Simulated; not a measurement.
# Ni3Sn2S2: Hubbard U from linear response

Aim: a Hubbard U for Ni in Ni3Sn2S2 from linear response, and how it converges.

Method: functionals named at each step; plane waves, collinear spin, no spin–orbit coupling.

## 1. Starting point

The structure is trigonal, space group R-3m (No. 166). Conventional cell: a = 5.459 Å, b = 5.459 Å, c = 13.169 Å, α = 90.00°, β = 90.00°, γ = 120.00°. Nearest to Ni lie 2 S at 2.22 Å. Nearest to Sn lie 6 Ni at 2.70 Å and 6 S at 3.22 Å. Nearest to Sn lie 6 Ni at 2.73 Å and 2 S at 2.83 Å. Nearest to S lie 3 Ni at 2.22 Å and 4 Sn at 2.83 to 3.22 Å. Farther neighbours and most contacts between anions are not listed.

## 2. The magnetic state

The response depends on the magnetic state, so a state is chosen first.

2 starts were run under PBE; the lowest per atom is taken, and its run is shown. Energies are taken at zero occupation width. All starts end non-magnetic.

File input.yaml:

```yaml
crystal:
  lattice:
    - [2.72972395, 1.576006857, 4.389535914]
    - [-2.72972395, 1.576006857, 4.389535914]
    - [0.0, -3.152013715, 4.389535914]
  atoms:
    - { symbol: Ni, position: [0.0, 0.5, 0.5], spin: 1.0 }
    - { symbol: Ni, position: [0.5, 0.0, 0.5], spin: 1.0 }
    - { symbol: Ni, position: [0.5, 0.5, 0.0], spin: 1.0 }
    - { symbol: Sn, position: [0.5, 0.5, 0.5] }
    - { symbol: Sn, position: [0.0, 0.0, 0.0] }
    - { symbol: S, position: [0.215, 0.215, 0.215] }
    - { symbol: S, position: [0.785, 0.785, 0.785] }
magnetization:
  spin_polarized: true
kpoints:
  mp_grid: { grid: [7, 7, 7] }
hamiltonian:
  xc: pbe
scf:
  occupations: { method: fermi_dirac, width: 0.09 }
output:
  eigenvalues: true
```

Run with:

```sh
> dft run input.yaml --threads 4 --pin off --max-ram 14336MiB --backend cpu --events-out ev --progress --plain --runs-dir out
```

Numbers of over 12 decimals in the logs are rounded to 6 here.

What it wrote:

```text
Engine: dft, aarch64-unknown-linux-gnu
Pseudopotentials: kind: paw
Pseudopotential: Ni, paw, valence charge 18, recommended cutoff 420 eV (normal), Ni.paw
Pseudopotential: Sn, paw, valence charge 14, recommended cutoff 420 eV (normal), Sn.paw
Pseudopotential: S, paw, valence charge 6, recommended cutoff 420 eV (normal), S.paw
Functional definition: PBE
  parameter kappa = 0.804
  parameter beta = 0.066725
  exchange = pbe_x(kappa = kappa, mu = beta*pi^2/3)
  correlation = pbe_c(beta = beta)
Crystal: 7 atoms, lattice volume = 113.304 Å³
Basis set: ecut = 420 eV, 2193 PW (Γ)
Bands: 59, of which v1, the nominal top of the filled ones, is band 47 counted from 1 (46 counted from 0)
Symmetry: 12 space group operations
Space group: R-3m (ITA 166), of the structure as read, at distance tolerance 4.8e-5 Å
Magnetic group: BNS 166.97 (UNI 1327), of the structure as read, at distance tolerance 4.8e-5 Å
k-points: 44 of 343
Non-local potential: Ni, projectors of the file, l = 0: 3, l = 1: 2, l = 2: 3, l = 3: 1
Non-local potential: Sn, projectors of the file, l = 0: 2, l = 1: 2, l = 2: 2, l = 3: 2
Non-local potential: S, projectors of the file, l = 0: 2, l = 1: 2, l = 2: 2
PAW form: soft (Blöchl's): semilocal exchange-correlation on the pseudo side does not see the compensation charge
PAW one-centre angular grid: Ni, 590 points (default); XC on 64 Gauss nodes
PAW one-centre angular grid: Sn, 590 points (default); XC on 64 Gauss nodes
PAW one-centre angular grid: S, 110 points (default); XC on 64 Gauss nodes
[...]
SCF converged after 13 iterations
Magnetization: 0.0000 μB (47.0000 up, 47.0000 down)
Absolute magnetization: 0.0000 μB (∫|ρ↑−ρ↓|, with the PAW one-centre terms)
Spin contamination: 0.0000 ħ² per cell (⟨S²⟩ above its minimum at these occupations)
Per-site moments (μB) at R_I (Å): [(4.517216915324231e-7, 0.914230), (4.5172169155643407e-7, 0.914230), (4.5172169183690425e-7, 0.914230), (2.0472810189415244e-8, 1.114575), (1.1175728637977574e-8, 1.126011), (3.410098849793375e-8, 0.914230), (3.410098850758278e-8, 0.914230)]
Free energy (F): -31374.328063 eV
Harris-Foulkes:  -31374.328063 eV  (|F-HF|=2.91e-11)
Internal energy: -31374.223032 eV  (E = F + TS)
E sigma→0 (E₀):  -31374.275548 eV
Entropy (-TS):   -0.105030 eV (-15.004 meV/atom)
Fermi energy:    13.308882 eV
--- Per-component energies (eV) ---
  E_band       = -1151.233208
  E_kinetic    = 1443.846922
  E_local      = -15906.945424  (includes V_loc(G=0)·N_el)
  E_nonlocal   = 1913.058367
  E_hartree    = 7208.607457
  E_xc         = -1215.242945
  E_vxc        = -697.293892  (∫ρ·V_xc dr)
  E_paw        = -14376.115943  (= ΣΔE_a)
  E_vpaw       = -2321.115804  (= ΣTr[D̂ρ^β])
  E_aug_tail   = 0.001623  (compensation charges beyond the density's cutoff)
  E_ewald      = -10441.433089
  E_smearing   = -0.105030  (= −TS)
  E_closure    = 0.000000  (closes the sum)
  Σ components = -31374.328063   (vs F -31374.328063, Δ=0.00e0)
--- Band table (eV; the first three rows and the last of 88) ---
  k-point 0 ↑: bands = [... 43 lower, 11.9136, 11.9136, 12.5789, 12.8520, 12.9027, 12.9027, 13.3938, 16.4547, ... 8 higher]
  k-point 1 ↑: bands = [... 43 lower, 11.9616, 11.9925, 12.6595, 12.8717, 12.9900, 13.4219, 13.5510, 15.9810, ... 8 higher]
  k-point 2 ↑: bands = [... 43 lower, 11.9581, 12.1480, 12.8369, 12.8693, 13.3409, 13.7063, 14.7273, 15.4832, ... 8 higher]
  k-point 43 ↓: bands = [... 43 lower, 12.3602, 12.3614, 12.9399, 13.1402, 13.3383, 14.8736, 15.5602, 16.2635, ... 8 higher]
```

Wall time 15 s (4 threads of Arm Neoverse V1, shared host); peak memory 0.77 GiB.

```tsv
start	atoms	final state	energy (meV an atom)
parallel +++	7	non-magnetic	0.0
uncompensated ++−	7	non-magnetic	0.0
```

No atom keeps a moment above 0.05 μB.

Spin density of the uncompensated ++− start:

## 3. PBE

A run without U, to see what the plain functional makes of this start.

File input.yaml:

```yaml
crystal:
  lattice:
    - [2.72972395, 1.576006857, 4.389535914]
    - [-2.72972395, 1.576006857, 4.389535914]
    - [0.0, -3.152013715, 4.389535914]
  atoms:
    - { symbol: Ni, position: [0.0, 0.5, 0.5] }
    - { symbol: Ni, position: [0.5, 0.0, 0.5] }
    - { symbol: Ni, position: [0.5, 0.5, 0.0] }
    - { symbol: Sn, position: [0.5, 0.5, 0.5] }
    - { symbol: Sn, position: [0.0, 0.0, 0.0] }
    - { symbol: S, position: [0.215, 0.215, 0.215] }
    - { symbol: S, position: [0.785, 0.785, 0.785] }
kpoints:
  mp_grid: { grid: [7, 7, 7] }
hamiltonian:
  xc: pbe
scf:
  occupations: { method: fermi_dirac, width: 0.1 }
output:
  eigenvalues: true
magnetization:
  spin_polarized: false
```

What it wrote:

```text
[...]
Crystal: 7 atoms, lattice volume = 113.304 Å³
Basis set: ecut = 420 eV, 2193 PW (Γ)
Bands: 57, of which v1, the nominal top of the filled ones, is band 47 counted from 1 (46 counted from 0)
Symmetry: 12 space group operations
[...]
k-points: 44 of 343
[...]
SCF iter   1: F=—  HF=-31374.340030 eV  |F-HF|=—  |Δ(HF+E_count)|=         —  Δρ=3.07e-3  dr2=4.09e-3  ethr=1.77e-3  ⟨swp⟩=7.2  Hψ=9894  notcnv=0  defer=18
[...]
SCF iter   7: F=-31374.340272 eV  HF=-31374.340272 eV  |F-HF|=8.83e-9  |Δ(HF+E_count)|=   6.85e-8  Δρ=4.40e-6  dr2=1.91e-8  ethr=1.06e-10  ⟨swp⟩=7.9  Hψ=7557  notcnv=0
SCF 1 converged in 7 iterations: F = -31374.340272 eV  dr2 = 1.91e-8
[...]
SCF converged after 7 iterations
Free energy (F): -31374.340272 eV
[...]
Internal energy: -31374.212849 eV  (E = F + TS)
E sigma→0 (E₀):  -31374.276560 eV
Entropy (-TS):   -0.127423 eV (-18.203 meV/atom)
Fermi energy:    13.313777 eV
[...]
--- Band table (eV; the first three rows and the last of 44) ---
  k-point 0: bands = [... 43 lower, 11.9110, 11.9110, 12.5759, 12.8503, 12.9006, 12.9006, 13.3922, 16.4552, ... 6 higher]
  k-point 1: bands = [... 43 lower, 11.9591, 11.9901, 12.6566, 12.8699, 12.9880, 13.4207, 13.5495, 15.9812, ... 6 higher]
  k-point 2: bands = [... 43 lower, 11.9554, 12.1462, 12.8352, 12.8667, 13.3395, 13.7053, 14.7268, 15.4829, ... 6 higher]
  k-point 43: bands = [... 43 lower, 12.3588, 12.3589, 12.9378, 13.1383, 13.3373, 14.8727, 15.5599, 16.2626, ... 6 higher]
```

It took 3.8 s on 4 threads; peak memory 0.59 GiB; 15 s of CPU time.

This step gave:

```
magnetization : 0 μB
final state   : non-magnetic
```

Spin is switched off in this run, so a non-magnetic state is imposed, not found.

## 4. PBE, one cell

The cheapest recipe shifts the site in the one cell.

Edit input.yaml of step 3 so:

```diff
@@ -14,5 +14,8 @@
 kpoints:
-  mp_grid: { grid: [7, 7, 7] }
+  mp_grid: { grid: [6, 6, 6] }
 hamiltonian:
   xc: pbe
+  hubbard:
+    sites: [{ species: Ni, l: d, u_eff: linear-response }]
+    projectors: ortho-atomic
 scf:
```

What it wrote:

```text
[...]
davidson cushion auto → off  (block headroom 10 ≥ Hubbard manifold empty extent 3; pin scf.eigensolver.cushion to override)
LR-U cycle 1: input U_eff = [0.000, 0.000, 0.000] eV
Crystal: 7 atoms, lattice volume = 113.304 Å³
Basis set: ecut = 420 eV, 2193 PW (Γ)
Bands: 57, of which v1, the nominal top of the filled ones, is band 47 counted from 1 (46 counted from 0)
Symmetry: 12 space group operations
[...]
k-points: 32 of 216
[...]
iter 1 solved again at ethr=5.94e-2 eV; its pass at ethr=1.00e-1 eV (dr2=5.58e1 eV) is discarded
[...]
SCF iter   9: F=—  HF=-31374.343102 eV  |F-HF|=—  |Δ(HF+E_count)|=   1.80e-3  Δρ=7.25e-4  dr2=3.63e-4  ethr=7.17e-7  ⟨swp⟩=4.2  Hψ=8631  notcnv=0  defer=2
eigensolver tolerance schedule: the retry pair's looser diagonalisation over-reported the residual by 0.86 of it (diagonalisation noise at 0.91 of the residual, at the tolerance the schedule requests for it); recorded, not acted on — ethr = c·dr2/N_el stays at c = 1.0e-1
SCF iter  10: F=—  HF=-31374.343061 eV  |F-HF|=—  |Δ(HF+E_count)|=   4.08e-5  Δρ=7.80e-5  dr2=1.51e-5  ethr=3.86e-7  ⟨swp⟩=3.1  Hψ=3531  notcnv=0  defer=2
[...]
SCF iter  17: F=-31374.343060 eV  HF=-31374.343060 eV  |F-HF|=2.18e-11  |Δ(HF+E_count)|=  3.64e-11  Δρ=5.72e-8  dr2=3.09e-12  ethr=2.14e-12 (applied; sched 1.00e-12)  ⟨swp⟩=2.0  Hψ=3370  notcnv=0
SCF 1 converged in 17 iterations: F = -31374.343060 eV  dr2 = 3.09e-12
[...]
Symmetry: 4 space group operations
k-points: 68 of 216
[...]
eigensolver tolerance schedule calibrated: the retry pair's looser diagonalisation under-reported the residual by θ = 0.29 (0.17/decade); ethr = c·dr2/N_el runs at the constant in force after the calibration composes with the one it found (an armed cap, an earlier calibration), c = 3.4e-2
[...]
SCF 2 converged in 13 iterations: F = -31374.231235 eV  dr2 = 3.87e-12
[...]
LR-U cycle 1: largest |computed − input| of the U and V asked for = 9.1247 eV
LR-U result after 1 cycle(s), on one cell, whose images are shifted too, at d_alpha = 0.0125 eV:
  orbit [0, 1, 2]: n₀ = 8.9465, χ₀ = -0.4882 eV⁻¹, χ = -0.0889 eV⁻¹, U = 9.125 eV (written back: yes)
Signs of the perturbation — each orbit's converged response is one sign's alone; on orbit [0, 1, 2], the minus sign is not solved: the plus sign's trace and free energy read its response alike
[...]
SCF 3 converged in 11 iterations: F = -31363.544117 eV  dr2 = 5.89e-8
[...]
SCF converged after 11 iterations
Free energy (F): -31363.544117 eV
[...]
Internal energy: -31363.472791 eV  (E = F + TS)
E sigma→0 (E₀):  -31363.508454 eV
Entropy (-TS):   -0.071326 eV (-10.189 meV/atom)
Fermi energy:    12.831876 eV
[...]
--- Band table (eV; the first three rows and the last of 32) ---
  k-point 0: bands = [... 43 lower, 10.7217, 10.7375, 10.7375, 11.7003, 11.9188, 11.9188, 13.0398, 16.2689, ... 6 higher]
  k-point 1: bands = [... 43 lower, 10.2701, 10.9878, 11.2504, 11.8466, 12.2341, 13.0269, 13.4237, 15.6770, ... 6 higher]
  k-point 2: bands = [... 43 lower, 10.4472, 11.5922, 11.6227, 12.0386, 13.1153, 13.3576, 14.9274, 15.3706, ... 6 higher]
  k-point 31: bands = [... 43 lower, 10.4153, 11.8731, 11.8731, 12.9048, 12.9048, 13.6341, 15.7812, 16.2465, ... 6 higher]
Occupation matrices written to <dir>
```

The job ended after 22 s (4 threads; peak memory 0.91 GiB).

Bare and screened response, and U:

```tsv
site	electrons	χ₀ (1/eV)	χ (1/eV)	U (eV)
Ni1 and 2 alike	8.947	-0.4882	-0.08887	9.12
```

For Ni1 the on-site elements alone give 1/χ₀ − 1/χ = 9.20 eV, the inverses of the full matrices 9.02 eV, and the program reports 9.12 eV, after an interpolation towards a dense mesh that it makes on unshifted meshes and on single cells of several shells. The state, moments and gap printed next belong to the closing SCF at this U.

This step gave:

* magnetization: 0 μB
* final state: non-magnetic

U on Ni is 9.12 eV. All images of the site are shifted together here, so the value is not converged.

Spin is switched off in this run, so a non-magnetic state is imposed, not found.

## 5. PBE, q-mesh 2×2×2

A mesh of wavevectors stands for a supercell in which the shifted site is farther from its images.

Edit input.yaml of step 4 so:

```diff
@@ -20,2 +20,3 @@
     projectors: ortho-atomic
+    lr: { qmesh: [2, 2, 2] }
 scf:
```

What it wrote:

```text
[...]
LR-U cycle 1: input U_eff = [0.000, 0.000, 0.000] eV
Crystal: 7 atoms, lattice volume = 113.304 Å³
Basis set: ecut = 420 eV, 2193 PW (Γ)
Bands: 57, of which v1, the nominal top of the filled ones, is band 47 counted from 1 (46 counted from 0)
Symmetry: 12 space group operations
[...]
k-points: 32 of 216
[...]
SCF iter  17: F=-31374.343060 eV  HF=-31374.343060 eV  |F-HF|=2.18e-11  |Δ(HF+E_count)|=  3.64e-11  Δρ=5.72e-8  dr2=3.09e-12  ethr=2.14e-12 (applied; sched 1.00e-12)  ⟨swp⟩=2.0  Hψ=3370  notcnv=0
SCF 1 converged in 17 iterations: F = -31374.343060 eV  dr2 = 3.09e-12
[...]
LR-U reference ψ shed before the perturbed-orbit SCFs — 0.06 GiB of wavefunction and exchange-operator storage released
NSCF: frozen V_eff on 32 k-points
[...]
DFPT response loops at q = (0, 0, -0.5) (fractional): preconditioner auto → Kerker (q_TF=auto, 2.645 Å⁻¹) (partly filled bands, converged f_vac=0.000); β = 1.00, the filter's whole step (`scf.mixing.beta` (0.50) is not read by the response loops under this deck's `scf.mixing.preconditioner`; to damp them name `kerker` or `kerker_dos`, under which they read `scf.mixing.beta`, and type it under 1.00, their step now; both keys bind the ground state too); Broyden in place of MSR1
[...]
LR-U cycle 1: largest |computed − input| of the U and V asked for = 9.5119 eV
LR-U result after 1 cycle(s), on the 2×2×2 q mesh at shift [0, 0, 0]:
[...]
q = [0.0000, 0.0000, 0.0000], weight 0.1250: sites [0] shifted on 68 pairs of k-points with 57 bands, 8 passes, the loops' stops and last bands leave some 2.7e-5 eV⁻¹ in χ
  q = [0.0000, 0.0000, -0.5000], weight 0.3750: sites [0, 2] shifted on 112 pairs of k-points with 57 bands, 17 passes, the loops' stops and last bands leave some 2.1e-5 eV⁻¹ in χ
[...]
SCF 2 converged in 11 iterations: F = -31363.141951 eV  dr2 = 4.68e-8
[...]
SCF converged after 11 iterations
Free energy (F): -31363.141951 eV
[...]
Internal energy: -31363.071393 eV  (E = F + TS)
E sigma→0 (E₀):  -31363.106672 eV
Entropy (-TS):   -0.070558 eV (-10.080 meV/atom)
Fermi energy:    12.814297 eV
[...]
--- Band table (eV; the first three rows and the last of 32) ---
  k-point 0: bands = [... 43 lower, 10.7268, 10.7380, 10.7380, 11.6453, 11.8827, 11.8827, 13.0200, 16.2615, ... 6 higher]
  k-point 1: bands = [... 43 lower, 10.2164, 10.9722, 11.2155, 11.8038, 12.2061, 13.0064, 13.4104, 15.6694, ... 6 higher]
  k-point 2: bands = [... 43 lower, 10.4040, 11.5700, 11.5803, 12.0087, 13.0984, 13.3446, 14.9183, 15.3626, ... 6 higher]
  k-point 31: bands = [... 43 lower, 10.3111, 11.8285, 11.8285, 12.9047, 12.9047, 13.6140, 15.7745, 16.2380, ... 6 higher]
Occupation matrices written to <dir>
```

Wall time 5.2 min (4 threads); peak memory 1.7 GiB.

Bare and screened response, and U:

```tsv
site	electrons	χ₀ (1/eV)	χ (1/eV)	U (eV)
Ni1 and 2 alike	8.947	-0.5711	-0.08872	9.51
```

For Ni1 the on-site elements alone give 1/χ₀ − 1/χ = 9.52 eV, the inverses of the full matrices 9.50 eV, and the program reports 9.51 eV, after an interpolation towards a dense mesh that it makes on unshifted meshes and on single cells of several shells. The state, moments and gap printed next belong to the closing SCF at this U.

This step gave:

```
magnetization : 0 μB
final state   : non-magnetic
```

U on Ni is 9.51 eV here against 9.12 eV (+4 %) in the run that differs in the way the response is sampled alone (PBE, one cell), at 15 times its CPU time.

Spin is switched off in this run, so a non-magnetic state is imposed, not found.

## 6. PBE, shifted q-mesh 2×2×2

A mesh of wavevectors stands for a supercell in which the shifted site is farther from its images; shifted off q = 0, it leaves out the wavevector at which all images move together.

Edit input.yaml of step 5 so:

```diff
@@ -14,3 +14,3 @@
 kpoints:
-  mp_grid: { grid: [6, 6, 6] }
+  mp_grid: { grid: [8, 8, 8] }
 hamiltonian:
@@ -20,3 +20,3 @@
     projectors: ortho-atomic
-    lr: { qmesh: [2, 2, 2] }
+    lr: { qmesh: [2, 2, 2], qmesh_shift: [0.5, 0.5, 0.5] }
 scf:
```

What it wrote:

```text
[...]
LR-U cycle 1: input U_eff = [0.000, 0.000, 0.000] eV
Crystal: 7 atoms, lattice volume = 113.304 Å³
Basis set: ecut = 420 eV, 2193 PW (Γ)
Bands: 57, of which v1, the nominal top of the filled ones, is band 47 counted from 1 (46 counted from 0)
Symmetry: 12 space group operations
[...]
k-points: 65 of 512
[...]
k-point 0: bands = [... 43 lower, 10.7265, 10.7367, 10.7367, 11.6311, 11.8757, 11.8757, 13.0189, 16.2599, ... 6 higher]
  k-point 1: bands = [... 43 lower, 10.2331, 10.8713, 11.0713, 11.7737, 12.0583, 12.6175, 13.2304, 15.8833, ... 6 higher]
  k-point 2: bands = [... 43 lower, 10.2821, 11.2455, 11.4278, 11.8524, 12.5943, 13.3977, 14.1292, 15.3385, ... 6 higher]
  k-point 64: bands = [... 43 lower, 10.2895, 11.8173, 11.8173, 12.9029, 12.9029, 13.6076, 15.7726, 16.2362, ... 6 higher]
Occupation matrices written to <dir>
[key lines of the parts left out:]
SCF converged after 11 iterations
Free energy (F): -31363.089691 eV
Fermi energy:    12.794503 eV
```

It took 12 min on 4 threads; peak memory 5.7 GiB; 48 min of CPU time.

The response of each shell:

```tsv
site	electrons	χ₀ (1/eV)	χ (1/eV)	U (eV)
Ni1 and 2 alike	8.947	-0.5873	-0.08876	9.57
```

For Ni1 the on-site elements alone give 1/χ₀ − 1/χ = 9.56 eV, the inverses of the full matrices 9.57 eV, and the program reports 9.57 eV. The state, moments and gap printed next belong to the closing SCF at this U.

This step gave:

| Item | Value |
| --- | --- |
| magnetization | 0 μB |
| final state | non-magnetic |

U on Ni is 9.57 eV here against 9.51 eV (+0.6 %) in the run that differs in the way the response is sampled and in its k-mesh (PBE, q-mesh 2×2×2), at 2.4 times its CPU time. Only one of the two values carries the program's interpolation, which is part of the difference.

Spin is switched off in this run, so a non-magnetic state is imposed, not found.

## 7. PBE, one cell, self-consistent

The one-shot value comes from a state without U, which may be far from the corrected one. Cycling feeds each U back until it stands.

Edit input.yaml of step 6 so:

```diff
@@ -14,3 +14,3 @@
 kpoints:
-  mp_grid: { grid: [8, 8, 8] }
+  mp_grid: { grid: [6, 6, 6] }
 hamiltonian:
@@ -18,5 +18,5 @@
   hubbard:
-    sites: [{ species: Ni, l: d, u_eff: linear-response }]
+    sites: [{ species: Ni, l: d, u_eff: self-consistent }]
     projectors: ortho-atomic
-    lr: { qmesh: [2, 2, 2], qmesh_shift: [0.5, 0.5, 0.5] }
+    lr: { max_cycles: 12 }
 scf:
```

What it wrote:

```text
[...]
LR-U cycle 1: input U_eff = [0.000, 0.000, 0.000] eV
Crystal: 7 atoms, lattice volume = 113.304 Å³
Basis set: ecut = 420 eV, 2193 PW (Γ)
Bands: 57, of which v1, the nominal top of the filled ones, is band 47 counted from 1 (46 counted from 0)
Symmetry: 12 space group operations
[...]
k-points: 32 of 216
[...]
k-point 0: bands = [... 43 lower, 10.7398, 10.7398, 10.7457, 11.4383, 11.7423, 11.7423, 12.9361, 16.2331, ... 6 higher]
  k-point 1: bands = [... 43 lower, 10.0300, 10.9218, 11.1039, 11.6418, 12.0986, 12.9293, 13.3537, 15.6400, ... 6 higher]
  k-point 2: bands = [... 43 lower, 10.2630, 11.4309, 11.4846, 11.8996, 13.0329, 13.2937, 14.8827, 15.3299, ... 6 higher]
  k-point 31: bands = [... 43 lower, 9.9129, 11.6619, 11.6619, 12.9039, 12.9039, 13.5392, 15.7485, 16.2050, ... 6 higher]
Occupation matrices written to <dir>
[key lines of the parts left out:]
SCF converged after 11 iterations
Free energy (F): -31361.645868 eV
Fermi energy:    12.747000 eV
```

The job ended after 2.4 min (4 threads; peak memory 0.92 GiB; 9.6 min of CPU time).

U by cycle:

```tsv
cycle	U put in (eV)	largest change (eV)
1	0	9.1
2	9.12	1.5
3	10.7	0.28
4	10.9	0.049
5	11.0	0.010
6	11.0	0.0018
```

Site by site:

```tsv
site	electrons	χ₀ (1/eV)	χ (1/eV)	U (eV)
Ni1 and 2 alike	9.221	-0.2387	-0.06566	10.99
```

For Ni1 the on-site elements alone give 1/χ₀ − 1/χ = 11.04 eV, the inverses of the full matrices 10.92 eV, and the program reports 10.99 eV, after an interpolation towards a dense mesh that it makes on unshifted meshes and on single cells of several shells. The state, moments and gap printed next belong to the closing SCF at this U.

Numbers from this step:

| Quantity | Value |
| --- | --- |
| magnetization | 0 μB |
| final state | non-magnetic |

U on Ni is 10.99 eV here against 9.12 eV (+20 %) in the run that differs in self-consistency alone (PBE, one cell), at 6.9 times its CPU time. Both come from one cell, whose images are shifted too.

Spin is switched off in this run, so a non-magnetic state is imposed, not found.

(Continued in part 2 of 2.)

[Logs and program files are shortened in this print: banners, set-up blocks, solver, clock and traceback lines can be left out without a mark of their own.]

[Logs are printed without paths, hosts, clocks, repeated set-up lines and the standing remarks that a program may print on its own settings, such as how far it seeks lower states.]

[Hosts, paths, dates, database ids (printed as entryN), source tags and the programs' standing remarks are cut or masked in the printed files.]

[Where a cell is said to come from a database of computed structures, the database is the Materials Project.]
